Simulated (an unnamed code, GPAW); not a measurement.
# MoS2: what the settings do to the optical spectrum, part 2 of 2

Settings are changed, step by step, from a base run on MoS2. The cell is first relaxed with the unnamed code.

GPAW 26.7.0; DFT, PBE, plane-wave PAW (GPAW data sets), scalar-relativistic, RPA, optical limit.

So far. Step 3 (Ground state): There are states at the Fermi level within the smearing, so the occupations stay smeared and the carriers get a Drude term. Step 6 (Tetrahedron sum): The strongest peak, at 4.48 eV before, now lies at 5.60 eV (another peak of like height takes the lead).

## Step 7: Local-field cutoff, 15 eV

The size of the dielectric matrix is changed.

Contents of df.py:

```python
from gpaw.response.df import DielectricFunction

df = DielectricFunction('full.gpw', frequencies={'type': 'nonlinear', 'domega0': 0.03, 'omega2': 8},
                        ecut=15,
                        eta=0.1,
                        nbands=45,
                        truncation='2D',
                        rate=0.2,
                        txt='df.txt')
for direction in ['z']:
    df.get_polarizability(xc='RPA', direction=direction, filename=f'df_{direction}.csv')
```

Launch:

```bash
$ OMP_NUM_THREADS=1 python df.py
```

Numbers of over 12 decimals in the logs are rounded to 6 here.

Log:

```text
Using integrator: PointIntegrator
NonLinearFrequencyDescriptor(from 0.000 to 84.484 eV, 525 points)
Nonperiodic BCs:  [False False  True]
Using integrator: PointIntegrator
NonLinearFrequencyDescriptor(from 0.000 to 84.484 eV, 525 points)
Nonperiodic BCs:  [False False  True]
Using integrator: PointIntegrator

Calculating chi0 body with:
    Ground state adapter containing:
    Number of spins: 1
    Number of kpoints: 576
    Number of irreducible kpoints: 61
    Number of completely occupied states: 12
    Number of partially occupied states: 15

[...]
Integral kind: spectral function wings

Calculating drude chi0 with:
    Number of frequency points:525
    Plasma frequency decay rate: 0.2 eV

    Ground state adapter containing:
    Number of spins: 1
    Number of kpoints: 576
    Number of irreducible kpoints: 61
    Number of completely occupied states: 12
    Number of partially occupied states: 15

Symmetries of q_c:
    Direct symmetries (Uq -> q): 6
    Indirect symmetries (TUq -> q): 6
In total 12 allowed symmetries.

61 groups of equivalent kpoints. 89.409722% reduction.

Integral kind: intraband
Plasma frequency:
[[1.88-0.j 0.  +0.j 0.  +0.j]
 [0.  +0.j 1.88-0.j 0.  +0.j]
 [0.  +0.j 0.  +0.j 0.02-0.j]]
```

The local-field cutoff is low, so local fields may not be converged.

The Im polarisability per area has structure finer than the step of the table below, so its rows give means over 0.5 eV, whole bins alone (the curve runs from 0.619 to 17.2 eV). Peaks (eV: height): base run 7.38: 0.108, 8.52: 0.112, 11.18: 0.120, 14.77: 0.223; local-field cutoff, 15 eV 7.38: 0.104, 8.45: 0.0996, 11.18: 0.112, 14.68: 0.195.

The runs together. Im polarisability per area against photon energy; means over each step:

```
photon energy (eV)  base run (Å)  local-field cutoff, 15 eV (Å)
               1.0       0.00371                        0.00371
               1.5       0.00163                        0.00161
               2.0       0.00196                        0.00190
               2.5       0.00532                        0.00526
               3.0       0.00581                        0.00588
               3.5        0.0100                        0.00958
               4.0        0.0115                         0.0118
               4.5        0.0138                         0.0143
               5.0        0.0143                         0.0143
               5.5        0.0182                         0.0177
               6.0        0.0322                         0.0308
               6.5        0.0310                         0.0304
               7.0        0.0467                         0.0468
               7.5        0.0934                         0.0882
               8.0        0.0632                         0.0601
               8.5        0.0998                         0.0892
               9.0        0.0751                         0.0636
               9.5        0.0689                         0.0604
              10.0        0.0589                         0.0535
              10.5        0.0658                         0.0609
              11.0        0.0964                         0.0902
              11.5         0.107                         0.0933
              12.0        0.0895                         0.0792
              12.5        0.0847                         0.0774
              13.0         0.110                         0.0998
              13.5         0.138                          0.125
              14.0         0.166                          0.144
              14.5         0.193                          0.172
              15.0         0.200                          0.171
              15.5         0.182                          0.157
              16.0         0.169                          0.150
              16.5         0.206                          0.181
```

## Step 8: Carrier damping, 0.4 eV

The Drude term's damping is changed.

Contents of df.py:

```python
from gpaw.response.df import DielectricFunction

df = DielectricFunction('full.gpw', frequencies={'type': 'nonlinear', 'domega0': 0.03, 'omega2': 8},
                        ecut=30,
                        eta=0.1,
                        nbands=45,
                        truncation='2D',
                        rate=0.4,
                        txt='df.txt')
for direction in ['x']:
    df.get_polarizability(xc='RPA', direction=direction, filename=f'df_{direction}.csv')
```

Launch:

```bash
$ OMP_NUM_THREADS=1 python df.py
```

Log:

```text
Using integrator: PointIntegrator
NonLinearFrequencyDescriptor(from 0.000 to 84.484 eV, 525 points)
Nonperiodic BCs:  [False False  True]
Using integrator: PointIntegrator
NonLinearFrequencyDescriptor(from 0.000 to 84.484 eV, 525 points)
Nonperiodic BCs:  [False False  True]
Using integrator: PointIntegrator

Calculating chi0 body with:
    Ground state adapter containing:
    Number of spins: 1
    Number of kpoints: 576
    Number of irreducible kpoints: 61
    Number of completely occupied states: 12
    Number of partially occupied states: 15

[...]
Integral kind: spectral function wings

Calculating drude chi0 with:
    Number of frequency points:525
    Plasma frequency decay rate: 0.4 eV

    Ground state adapter containing:
    Number of spins: 1
    Number of kpoints: 576
    Number of irreducible kpoints: 61
    Number of completely occupied states: 12
    Number of partially occupied states: 15

Symmetries of q_c:
    Direct symmetries (Uq -> q): 6
    Indirect symmetries (TUq -> q): 6
In total 12 allowed symmetries.

61 groups of equivalent kpoints. 89.409722% reduction.

Integral kind: intraband
Plasma frequency:
[[1.88-0.j 0.  +0.j 0.  +0.j]
 [0.  +0.j 1.88-0.j 0.  +0.j]
 [0.  +0.j 0.  +0.j 0.02-0.j]]
```

Numbers from this step:

```
strongest absorbance peak : 4.479 eV
peak absorbance           : 16.74 %
```

The runs together. Table of absorbance of the free sheet by photon energy; read off at these points:

```
photon energy (eV)  base run (%)  carrier damping, 0.4 eV (%)
              1.00          8.74                            -
              1.21          10.6                            -
              1.50          6.78                         7.19
              2.00          6.18                         6.44
              2.50          5.44                         5.62
              3.00          5.58                         5.70
              3.50          6.83                         6.92
              4.00          7.20                         7.27
              4.50          16.6                         16.6
              5.00          12.1                         12.1
              5.50          15.1                         15.1
              5.56          15.6                         15.6
              6.00          11.3                         11.3
              6.50          7.00                         7.03
              7.00          7.36                         7.38
              7.50          9.84                         9.86
              8.00          7.44                         7.46
              8.50          5.78                         5.80
              9.00          9.13                         9.14
              9.35          11.9                         12.0
              9.50          10.2                         10.2
             10.00          8.99                         9.00
             10.50          10.1                         10.1
             11.00          10.9                         10.9
             11.18          11.6                         11.6
             11.50          10.3                         10.3
             12.00          7.98                         7.99
             12.50          7.87                         7.88
             13.00          7.74                         7.74
             13.50          6.81                         6.82
             14.00          7.10                         7.10
             14.50          7.33                         7.34
             15.00          7.96                         7.96
             15.50          6.33                         6.33
             16.00          5.21                         5.22
             16.50          4.28                         4.29
             17.00          4.35                         4.36
```

The strongest peak stays at 4.48 eV.

## Step 9: Broadening, 0.5 eV

Only the lines' width or shape changes, not the transitions.

df.py: that of step 8 with these lines changed.

```diff
@@ -4,6 +4,6 @@
                         ecut=30,
-                        eta=0.1,
+                        eta=0.5,
                         nbands=45,
                         truncation='2D',
-                        rate=0.4,
+                        rate=0.2,
                         txt='df.txt')
```

Launch:

```bash
$ OMP_NUM_THREADS=1 python df.py
```

Log:

```text
Using integrator: PointIntegrator
NonLinearFrequencyDescriptor(from 0.000 to 84.484 eV, 525 points)
Nonperiodic BCs:  [False False  True]
Using integrator: PointIntegrator
NonLinearFrequencyDescriptor(from 0.000 to 84.484 eV, 525 points)
Nonperiodic BCs:  [False False  True]
Using integrator: PointIntegrator

Calculating chi0 body with:
    Ground state adapter containing:
    Number of spins: 1
    Number of kpoints: 576
    Number of irreducible kpoints: 61
    Number of completely occupied states: 12
    Number of partially occupied states: 15

[...]
Integral kind: spectral function wings

Calculating drude chi0 with:
    Number of frequency points:525
    Plasma frequency decay rate: 0.2 eV

    Ground state adapter containing:
    Number of spins: 1
    Number of kpoints: 576
    Number of irreducible kpoints: 61
    Number of completely occupied states: 12
    Number of partially occupied states: 15

Symmetries of q_c:
    Direct symmetries (Uq -> q): 6
    Indirect symmetries (TUq -> q): 6
In total 12 allowed symmetries.

61 groups of equivalent kpoints. 89.409722% reduction.

Integral kind: intraband
Plasma frequency:
[[1.88-0.j 0.  +0.j 0.  +0.j]
 [0.  +0.j 1.88-0.j 0.  +0.j]
 [0.  +0.j 0.  +0.j 0.02-0.j]]
```

Numbers from this step:

| Quantity | Value |
| --- | --- |
| strongest absorbance peak | 5.451 eV |
| peak absorbance | 12.05 % |

The absorbance of the free sheet has structure finer than the step of the table below, so its rows give means over 0.5 eV, whole bins alone (the curve runs from 0.619 to 17.2 eV). Peaks (eV: height): base run 1.21: 10.6, 4.47: 16.7, 5.56: 15.6, 7.50: 9.85, 9.35: 11.9, 11.18: 11.6; broadening, 0.5 eV 5.47: 12.0, 10.95: 10.0.

The runs together. Table of absorbance of the free sheet by photon energy; means over each step:

```
photon energy (eV)  base run (%)  broadening, 0.5 eV (%)
               1.0          8.41                    6.02
               1.5          7.73                    6.50
               2.0          6.00                    6.13
               2.5          5.80                    6.02
               3.0          5.71                    6.28
               3.5          6.82                    7.17
               4.0          8.18                    8.86
               4.5          14.9                    11.2
               5.0          12.7                    11.9
               5.5          14.2                    12.0
               6.0          11.4                    10.8
               6.5          7.62                    9.03
               7.0          7.22                    8.31
               7.5          8.96                    8.32
               8.0          7.23                    7.90
               8.5          6.14                    7.74
               9.0          9.06                    8.71
               9.5          10.5                    9.46
              10.0          9.37                    9.48
              10.5          10.2                    9.78
              11.0          11.1                    9.99
              11.5          10.1                    9.46
              12.0          8.00                    8.53
              12.5          7.79                    8.01
              13.0          7.57                    7.67
              13.5          6.94                    7.35
              14.0          7.21                    7.27
              14.5          7.35                    7.21
              15.0          7.55                    7.01
              15.5          6.37                    6.41
              16.0          5.25                    5.66
              16.5          4.39                    5.08
```

The strongest peak, at 4.48 eV before, now lies at 5.45 eV (another peak of like height takes the lead).

## Step 10: Runs side by side

Missteps, static runs and runs along another axis are left out of this table.

Results by setting:

```
no.                       run  strongest absorbance peak (eV)
  1  dielectric function, RPA                           4.479
  2           tetrahedron sum                           5.598
  3   carrier damping, 0.4 eV                           4.479
  4        broadening, 0.5 eV                           5.451
```

## Step 11: Outcome

- strongest absorbance peak: 4.48 eV
- peak absorbance: 16.7 %

**Reading.** In the base run the highest peak of the absorbance, the carriers’ rise at the lowest energies apart, is 16.7 % of normally incident light, at 4.48 eV (E ∥ x, up to 17 eV). The carriers' damping of 0.2 eV is typed, not computed; it shapes the response at the lowest energies. The run has no spin polarisation; magnetic order or correlation, untested here, could change the spectrum. The sum runs over mesh points, so small or evenly spaced maxima can still be ripples of the mesh. The curves end at 17 eV, about where the summed bands run out. GPAW gives the polarisability directly, with the Coulomb interaction cut off across the sheet. In this version of GPAW the matrix elements of the optical limit are incomplete, which can lower ε − 1 by up to a tenth where first-row anions or d states rule, and shift it by more in d metals. GPAW's carrier term has the form −ωp²/(ω + i·rate)², which damps like twice the rate and fails at low energy, so the curves leave the lowest energies out.

[Machine, clock and banner lines and Python warnings are left out of the logs.]

[Logs are printed without paths, hosts, clocks, repeated set-up lines and the standing remarks that a program may print on its own settings, such as how far it seeks lower states.]

[Hosts, paths, dates, database ids (printed as entryN), source tags and the programs' standing remarks are cut or masked in the printed files.]
